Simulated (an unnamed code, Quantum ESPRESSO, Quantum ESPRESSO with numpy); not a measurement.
# Quantum ESPRESSO and the unnamed code on the carriers of TlBr

Aim: do two plane-wave programs agree on the gap, masses and deformation potentials of TlBr?

Main program and level: Quantum ESPRESSO 7.5 and the unnamed code; DFT LDA, scalar-relativistic, plane waves, PseudoDojo norm-conserving pseudopotentials.

Report form: the programs' logs are mostly left out.

## Step 1: The starting structure

The structure is cubic, space group Fm-3m (No. 225). Conventional cell: a = 6.417 Å, b = 6.417 Å, c = 6.417 Å, α = 90.00°, β = 90.00°, γ = 90.00°. Tl has 6 Br at 3.21 Å nearest. Nearest to Br lie 6 Tl at 3.21 Å. Farther neighbours and most contacts between anions are not listed.

## Step 2: Ground state, Quantum ESPRESSO

The self-consistent density of the unstrained cell, on which its band runs build.

scf.in

```
&control
   calculation = 'scf'
   prefix = 'x'
   outdir = './tmp'
   pseudo_dir = './pseudo'
   tprnfor = .true.
   tstress = .true.
/
&system
   ibrav = 0
   nat = 2
   ntyp = 2
   ecutwfc = 62.0
   occupations = 'fixed'
   nbnd = 12
/
&electrons
   conv_thr = 1.0d-12
   mixing_beta = 0.7
   electron_maxstep = 100
/
ATOMIC_SPECIES
 Tl    204.3800  Tl.upf
 Br     79.9040  Br.upf
CELL_PARAMETERS angstrom
     0.000000000    3.208717832    3.208717832
     3.208717832    0.000000000    3.208717832
     3.208717832    3.208717832    0.000000000
ATOMIC_POSITIONS crystal
 Tl     0.000000000   0.000000000   0.000000000
 Br     0.500000000   0.500000000   0.500000000
K_POINTS automatic
 6 6 6 0 0 0
```

Launch:

```bash
OMP_NUM_THREADS=1 mpirun -n 4 pw.x -nk 4 -in scf.in > scf.out
```

Hardware: 4 MPI ranks of Arm Neoverse V2, shared host.

Numbers from this step:

| Property | Result |
| --- | --- |
| free energy | -2081.9833 eV |
| energy per atom | -1040.9916 eV |
| volume per atom | 33.04 Å³ |
| pressure | -0.01100 GPa |
| gap on the ground-state mesh | 1.492 eV |

At this level the gap is 1.49 eV on the k-mesh of the self-consistent run, which can miss the band edges.

## Step 3: Bands over the whole zone, Quantum ESPRESSO

A mesh of 18×18×18 points at fixed density shows where the extrema lie and feeds the interpolation.

nscf.in

```
&control
  verbosity = 'high'
   calculation = 'nscf'
   prefix = 'x'
   outdir = './tmp'
   pseudo_dir = './pseudo'
/
&system
  nbnd = 18
   ibrav = 0
   nat = 2
   ntyp = 2
   ecutwfc = 62.0
   occupations = 'fixed'
/
&electrons
  diago_full_acc = .true.
  diago_thr_init = 1.0d-9
   conv_thr = 1.0d-12
   mixing_beta = 0.7
   electron_maxstep = 100
/
ATOMIC_SPECIES
 Tl    204.3800  Tl.upf
 Br     79.9040  Br.upf
CELL_PARAMETERS angstrom
     0.000000000    3.208717832    3.208717832
     3.208717832    0.000000000    3.208717832
     3.208717832    3.208717832    0.000000000
ATOMIC_POSITIONS crystal
 Tl     0.000000000   0.000000000   0.000000000
 Br     0.500000000   0.500000000   0.500000000
K_POINTS automatic
 18 18 18 0 0 0
```

Launch:

```bash
OMP_NUM_THREADS=1 mpirun -n 4 pw.x -nk 4 -in nscf.in > nscf.out
```

Numbers from this step:

| Item | Value |
| --- | --- |
| gap on the band mesh | 1.492 eV |

## Step 4: Effective masses, Quantum ESPRESSO

Central differences along 13 directions give the curvature at each extremum. Two step lengths are used, which the caption names.

bands.in, as its differences from nscf.in of step 3:

```diff
@@ -2,3 +2,3 @@
   verbosity = 'high'
-   calculation = 'nscf'
+   calculation = 'bands'
    prefix = 'x'
@@ -32,3 +32,12 @@
  Br     0.500000000   0.500000000   0.500000000
-K_POINTS automatic
- 18 18 18 0 0 0
+K_POINTS crystal
+ 106
+   0.000000000  0.000000000 -0.500000000 1
+   0.000000000  0.020427332 -0.479572668 1
+   0.020427332  0.000000000 -0.479572668 1
+   0.020427332  0.020427332 -0.500000000 1
+   0.014444305  0.014444305 -0.471111390 1
+  -0.014444305  0.014444305 -0.500000000 1
+   0.014444305  0.028888610 -0.485555695 1
+  -0.014444305  0.000000000 -0.485555695 1
+      [... 98 more points cut here ...]
```

Launch:

```bash
OMP_NUM_THREADS=1 mpirun -n 4 pw.x -nk 4 -in bands.in > bands.out
```

This step gave:

* gap: 1.492 eV
* least direct gap at the extrema: 1.492 eV

Principal masses from central differences at 0.008 and 0.03 1/Å; none where several bands meet, where no mass tensor could be fitted or where the gap at the point is too small for a parabola; 0.04 and 0.08 1/Å away from Γ, extrapolated to zero step, since the plane-wave count jumps with k. Band extrema:

| band | point | k1 | k2 | k3 | valleys in the zone | degeneracy | E - E_VBM (eV) | direct gap there (eV) | m1 (m_e) | m2 (m_e) | m3 (m_e) | DOS mass of one valley (m_e) | conductivity mass (m_e) | non-parabolicity (1/eV) |
| --- | --- | --- | --- | --- | --- | --- | --- | --- | --- | --- | --- | --- | --- | --- |
| conduction | L | 0 | 0 | 0.5 | 4 | 1 | 1.492 | 1.492 | 0.235 | 0.273 | 0.273 | 0.26 | 0.259 | - |
| valence | L | 0 | 0 | 0.5 | 4 | 1 | 0 | 1.492 | 0.288 | 0.288 | 0.309 | 0.295 | 0.295 | - |

Cartesian directions of the cell. Directional masses, by row:

| band | point | branch from the edge | offset from the edge (eV) | m along 100 (m_e) | m along 010 (m_e) | m along 001 (m_e) | m along 110 (m_e) | m along 101 (m_e) | m along 011 (m_e) | m along 111 (m_e) |
| --- | --- | --- | --- | --- | --- | --- | --- | --- | --- | --- |
| conduction | L | 1 | 0 | 0.259 | 0.259 | 0.259 | 0.246 | 0.273 | 0.273 | 0.268 |
| valence | L | 1 | 0 | 0.296 | 0.296 | 0.296 | 0.302 | 0.288 | 0.288 | 0.29 |

The refined gap is 1.492 eV, within a few meV of the value on the ground-state mesh. Spin–orbit coupling is left out, and with these heavy atoms it can move the edges and change the masses.

## Step 5: Transport from the interpolated bands, Quantum ESPRESSO

The bands are interpolated by star functions and summed on a fine mesh. With rigid bands and one relaxation time τ, the Seebeck coefficient is free of τ and the conductivities scale with it.

This step: DFT LDA, scalar-relativistic, plane waves, PseudoDojo norm-conserving pseudopotentials (Quantum ESPRESSO with numpy post-processing).

This step gave:

```yaml
hole_density_of_states_mass_at_300_k: 0.784 m_e, all valleys
electron_density_of_states_mass_at_300_k: 0.678 m_e, all valleys; rough where light
gap_used: 1.492 eV
```

Mean of the diagonal. The Seebeck coefficient by n-type doping:

| n-type doping (cm^-3) | 300 K (μV/K) | 600 K (μV/K) | 900 K (μV/K) |
| --- | --- | --- | --- |
| 1.0e17 | -640 | -735 | -786 |
| 1.0e18 | -442 | -536 | -594 |
| 3.0e18 | -349 | -442 | -500 |
| 1.0e19 | -249 | -340 | -397 |
| 3.0e19 | -165 | -250 | -305 |
| 1.0e20 | -91.5 | -159 | -209 |
| 3.0e20 | -48.9 | -94.5 | -134 |
| 1.0e21 | -25.7 | -51.6 | -77.5 |

Mean of the diagonal. Table of Seebeck coefficient by p-type doping:

| p-type doping (cm^-3) | 300 K (μV/K) | 600 K (μV/K) | 900 K (μV/K) |
| --- | --- | --- | --- |
| 1.0e17 | 658 | 756 | 810 |
| 1.0e18 | 460 | 558 | 622 |
| 3.0e18 | 367 | 464 | 528 |
| 1.0e19 | 267 | 361 | 425 |
| 3.0e19 | 181 | 270 | 333 |
| 1.0e20 | 104 | 179 | 237 |
| 3.0e20 | 57.5 | 112 | 161 |
| 1.0e21 | 33 | 69.2 | 105 |

Settings: bands on 18×18×18 points, 1247 star functions (5 a point), sums on 108×108×108; no shift of the gap.

The thermal density-of-states mass of electrons, 0.68 mₑ, agrees with 0.66 mₑ from the curvature and the valley count.

## Step 6: Deformation potentials, Quantum ESPRESSO

Levels of different cells share no zero. Differences between bands need none; single edges are taken against the potential at the nuclei and a deep semicore band.

This step gave:

* bulk modulus: 26.5 GPa
* conduction volume potential: 0.05 eV, from the electrostatic potential at the nuclei
* valence volume potential: -4.311 eV, from the electrostatic potential at the nuclei
* C11: 63.6 GPa
* C12: 7.9 GPa
* C44: 2.8 GPa
* Ξu of the L valleys: 3.705 eV, Herring-Vogt Xi_u of that conduction valley
* effective acoustic potentials: 2.73 eV, electrons, as the scattering model takes them: the volume part, with a shear part where a uniaxial potential or b and d were obtained; below cubic symmetry the r.m.s. over the strain directions that were run, each counted once
* volume deformation potential of the gap: 4.361 eV, dE_gap/dlnV
* pressure coefficient of the gap: -164.4 meV/GPa

Central differences at +-0.01; hydro per unit volume strain; trig: xy = yz = xz; mean over a degenerate set; potential at the nuclei: smooth potential under a Gaussian of 0.2 Å, mean over atoms; neither reference gives absolute potentials. Deformation, by row:

| strain | band | point | kx (Å⁻¹) | ky (Å⁻¹) | kz (Å⁻¹) | dE/d(strain), from the electrostatic potential at the nuclei (eV) | the same from the deepest semicore band (eV) | lowest branch less the mean (eV) | highest branch less the mean (eV) |
| --- | --- | --- | --- | --- | --- | --- | --- | --- | --- |
| hydro | conduction | L | 0.49 | -0.49 | 0.49 | 0.05 | - | - | - |
| hydro | valence | L | 0.49 | -0.49 | 0.49 | -4.311 | - | - | - |
| zz | conduction | L | 0.49 | -0.49 | 0.49 | 0.05 | -2.3 | - | - |
| zz | valence | L | 0.49 | -0.49 | 0.49 | -4.319 | -6.668 | - | - |
| trig | conduction | L | 0.49 | -0.49 | 0.49 | -2.48 | - | - | - |
| trig | conduction | L | -0.49 | -0.49 | -0.49 | 7.4 | - | - | - |
| trig | valence | L | 0.49 | -0.49 | 0.49 | -2.202 | - | - | - |
| trig | valence | L | -0.49 | -0.49 | -0.49 | 6.606 | - | - | - |

One per cent more volume, by uniform scaling, moves the gap of 1.49 eV by +44 meV.

## Step 7: Zone-centre phonons and dielectric response, Quantum ESPRESSO

Polar scattering is set by the two dielectric constants and the longitudinal optical modes, which linear response at the zone centre gives.

This step: DFT LDA, scalar-relativistic, plane waves, PseudoDojo norm-conserving pseudopotentials (Quantum ESPRESSO 7.5).

ph.in

```
phonons
&inputph
   prefix = 'x'
   outdir = './tmp'
   fildyn = 'g.dyn'
   tr2_ph = 1.0d-16
   epsil = .true.
/
0.000000000 0.000000000 0.000000000
```

scf.in is that of step 2.

Launch:

```bash
OMP_NUM_THREADS=1 mpirun -n 4 ph.x -nk 4 -in ph.in > ph.out
```

Numbers from this step:

```yaml
gamma_frequencies: 3.02, 3.02, 3.02, 67.86, 67.86, 67.86 cm⁻¹ (negative: imaginary), no sum rule, no LO-TO term
gamma_symmetry: T_1u G_15 G_4- I, T_1u G_15 G_4- I, T_1u G_15 G_4- I, T_1u G_15 G_4- I, T_1u G_15 G_4- I, T_1u G_15 G_4- I
```

ε∞:

```
6.19 0.00 0.00
0.00 6.19 0.00
0.00 0.00 6.19
```

Born charge (rows field, columns displacement), before the sum rule (e), principal values of the symmetric part by kind of site:

| atom | atoms with these values | low | middle | high | mean |
| --- | --- | --- | --- | --- | --- |
| Tl1 | 1 | 1.95 | 1.95 | 1.95 | 1.95 |
| Br2 | 1 | -1.96 | -1.96 | -1.96 | -1.96 |

In full for Br2:

```
-1.96  0.00  0.00
 0.00 -1.96  0.00
 0.00  0.00 -1.96
```

Normalised displacements of the dynamical-matrix file; no sum rule. Modes at Γ, with each element's share of the kinetic energy:

| mode | frequency (cm⁻¹) | symmetry | Tl % | Br % |
| --- | --- | --- | --- | --- |
| 1 | 3.0 | T_1u G_15 G_4- I | 72 | 28 |
| 2 | 3.0 | T_1u G_15 G_4- I | 72 | 28 |
| 3 | 3.0 | T_1u G_15 G_4- I | 72 | 28 |
| 4 | 67.9 | T_1u G_15 G_4- I | 28 | 72 |
| 5 | 67.9 | T_1u G_15 G_4- I | 28 | 72 |
| 6 | 67.9 | T_1u G_15 G_4- I | 28 | 72 |

Displacements in mode 5 (67.9 cm⁻¹), the largest set to 1:
```
Tl1  0.13 -0.08 -0.39
Br2 -0.33  0.21  1.00
```

The ε∞ is isotropic, 6.19. Mean Born charge (rows field, columns displacement), before the sum rule: Tl1 1.95, Br2 -1.96 e.

## Step 8: Modes, infrared intensities and the static constant, Quantum ESPRESSO

The dynamical matrix is diagonalised with the sum rule, and the modes' dipoles give the ionic part of the static constant.

dynmat.in

```
&input
   fildyn = 'g.dyn'
   asr = 'simple'
   fileig = 'dynmat.eig'
   lperm = .true.
/
```

Launch:

```bash
dynmat.x -in dynmat.in > dynmat.out
```

Hardware: 1 thread.

Numbers from this step:

* frequencies: 0, 0, 0, 67.76, 67.76, 67.76 cm⁻¹

Unit eigenvectors of the mass-weighted matrix after the sum rule; no LO-TO term. The modes at Γ (shares of kinetic energy by element, %):

| mode | frequency (cm⁻¹) | symmetry | Tl % | Br % |
| --- | --- | --- | --- | --- |
| 1 | 0.0 | T_1u G_15 G_4- I | 72 | 28 |
| 2 | 0.0 | T_1u G_15 G_4- I | 72 | 28 |
| 3 | 0.0 | T_1u G_15 G_4- I | 72 | 28 |
| 4 | 67.8 | T_1u G_15 G_4- I | 28 | 72 |
| 5 | 67.8 | T_1u G_15 G_4- I | 28 | 72 |
| 6 | 67.8 | T_1u G_15 G_4- I | 28 | 72 |

Each mode apart, no LO-TO term. Lines of the infrared spectrum (strongest = 100):

| position (cm⁻¹) | lines merged | label | IR intensity, relative |
| --- | --- | --- | --- |
| 68 | 3 | T_1u G_15 G_4- I | 100 |

ε₀ (ions relaxed, fixed cell):

```
16.97  0.00  0.00
 0.00 16.97  0.00
 0.00  0.00 16.97
```

The highest mode in this list at Γ, 67.8 cm⁻¹, is mostly motion of Br (72 % of the kinetic energy). The infrared spectrum is led by the line at 68 cm⁻¹ (T_1u G_15 G_4- I).

## Step 9: Bands over the whole zone, the unnamed code

This step: DFT LDA, scalar-relativistic, plane waves, PseudoDojo norm-conserving pseudopotentials (unnamed code).

input.yaml

```yaml
crystal:
  lattice:
    - [0.0, 3.208717832, 3.208717832]
    - [3.208717832, 0.0, 3.208717832]
    - [3.208717832, 3.208717832, 0.0]
  atoms:
    - { symbol: Tl, position: [0.0, 0.0, 0.0] }
    - { symbol: Br, position: [0.5, 0.5, 0.5] }
kpoints:
  mp_grid: { grid: [6, 6, 6] }
  band_path:
    path:
      - [[0.0, 0.0, 0.0], [0.5, 0.0, 0.5], [0.625, 0.25, 0.625]]
      - [[0.375, 0.375, 0.75], [0.0, 0.0, 0.0], [0.5, 0.5, 0.5], [0.5, 0.25, 0.75], [0.5, 0.0, 0.5]]
    npoints: 8
hamiltonian:
  xc: lda
  pseudopotentials: { kind: nc, accuracy: standard }
scf:
  occupations: { method: gaussian, width: 0.01 }
  n_extra_bands: 8
output:
  eigenvalues: true
  boltztrap: { nscf_kmesh: [18, 18, 18] }
basis:
  ecutwfc: 843.55
checkpoint:
  read: start.run
  write: ck
  compress: false
  write_wavefunctions: false
  write_every: 100000
```

Launch:

```bash
dft run input.yaml --threads 4 --pin off --max-ram 9216MiB --backend cpu --events-out ev --progress --plain --runs-dir out
```

Elapsed: 4.9 s, on 4 threads; peak memory 0.51 GiB.

Numbers from this step:

- free energy: -2081.9805 eV
- energy per atom: -1040.9903 eV
- direct gap on the ground-state mesh: 1.492 eV

Electronic bands along the path, in eV, zero at the Fermi level of the run; v1 is the highest filled band, c1 the lowest empty one:

| point | v3 | v2 | v1 | c1 | c2 | c3 | c4 |
| --- | --- | --- | --- | --- | --- | --- | --- |
| Γ | -2.95 | -2.95 | -2.95 | 5.45 | 5.45 | 5.45 | 6.97 |
| halfway | -3.28 | -3.28 | -2.08 | 2.50 | 4.89 | 4.89 | 5.20 |
| X | -4.67 | -3.62 | -3.62 | 4.43 | 4.44 | 5.24 | 5.24 |
| halfway | -4.59 | -3.54 | -3.24 | 4.02 | 4.37 | 4.92 | 5.48 |
| U | -4.39 | -3.30 | -2.52 | 3.07 | 4.20 | 4.23 | 6.33 |
| jump to K | -4.39 | -3.30 | -2.52 | 3.07 | 4.20 | 4.23 | 6.33 |
| halfway | -3.40 | -2.69 | -1.49 | 2.00 | 3.43 | 4.12 | 7.75 |
| Γ | -2.95 | -2.95 | -2.95 | 5.45 | 5.45 | 5.45 | 6.97 |
| halfway | -2.84 | -2.84 | -1.89 | 2.59 | 3.90 | 3.90 | 6.80 |
| L | -2.71 | -2.71 | -0.75 | 0.75 | 2.96 | 2.96 | 7.93 |
| halfway | -3.56 | -3.19 | -1.57 | 1.83 | 3.58 | 3.77 | 7.97 |
| W | -4.17 | -4.17 | -1.85 | 2.75 | 4.09 | 4.09 | 8.03 |
| halfway | -4.53 | -3.79 | -2.73 | 3.95 | 4.12 | 4.31 | 6.21 |
| X | -4.67 | -3.62 | -3.62 | 4.43 | 4.44 | 5.24 | 5.24 |

On this path the gap is direct, 1.49 eV, with the valence top at L and the conduction bottom at L.

## Step 10: Effective masses, the unnamed code

input.yaml, the sections that differ from step 9:

```yaml
kpoints:
  mp_grid: { grid: [6, 6, 6] }
output:
  eigenvalues: true
  eigenstates:
    kpoints:
      - [0.0, 0.0, -0.5]
      - [0.0, 0.004085466, -0.495914534]
      - [0.004085466, 0.0, -0.495914534]
      - [0.004085466, 0.004085466, -0.5]
      - [0.002888861, 0.002888861, -0.494222278]
      - [-0.002888861, 0.002888861, -0.5]
      - [0.002888861, 0.005777722, -0.497111139]
      - [-0.002888861, 0.0, -0.497111139]
      [... 98 more points cut here ...]
# crystal, hamiltonian, scf, basis, checkpoint: as in step 9
```

Wall time 2.6 s (4 threads); peak memory 0.4 GiB.

Principal masses from central differences at 0.008 and 0.03 1/Å; none where several bands meet, where no mass tensor could be fitted or where the gap at the point is too small for a parabola. Band extrema:

| band | point | k1 | k2 | k3 | valleys in the zone | degeneracy | E - E_VBM (eV) | direct gap there (eV) | m1 (m_e) | m2 (m_e) | m3 (m_e) | DOS mass of one valley (m_e) | conductivity mass (m_e) | non-parabolicity (1/eV) |
| --- | --- | --- | --- | --- | --- | --- | --- | --- | --- | --- | --- | --- | --- | --- |
| conduction | L | 0 | 0 | -0.5 | 4 | 1 | 1.492 | 1.492 | 0.234 | 0.273 | 0.273 | 0.26 | 0.259 | - |
| valence | L | 0 | 0 | -0.5 | 4 | 1 | 0 | 1.492 | 0.289 | 0.289 | 0.309 | 0.296 | 0.295 | - |

Cartesian directions of the cell. Directional masses, by row:

| band | point | branch from the edge | offset from the edge (eV) | m along 100 (m_e) | m along 010 (m_e) | m along 001 (m_e) | m along 110 (m_e) | m along 101 (m_e) | m along 011 (m_e) | m along 111 (m_e) |
| --- | --- | --- | --- | --- | --- | --- | --- | --- | --- | --- |
| conduction | L | 1 | 0 | 0.259 | 0.259 | 0.259 | 0.246 | 0.273 | 0.273 | 0.268 |
| valence | L | 1 | 0 | 0.296 | 0.296 | 0.296 | 0.303 | 0.289 | 0.289 | 0.291 |

The refined gap is 1.492 eV, within a few meV of the value on the ground-state mesh. Spin–orbit coupling is left out, and with these heavy atoms it can move the edges and change the masses.

[end of part 1 of 2]

[Launcher and loader lines and one remark on files are left out of these logs.]

[Logs are printed without paths, hosts, clocks, repeated set-up lines and the standing remarks that a program may print on its own settings, such as how far it seeks lower states.]

[Hosts, paths, dates, database ids (printed as entryN), source tags and the programs' standing remarks are cut or masked in the printed files.]
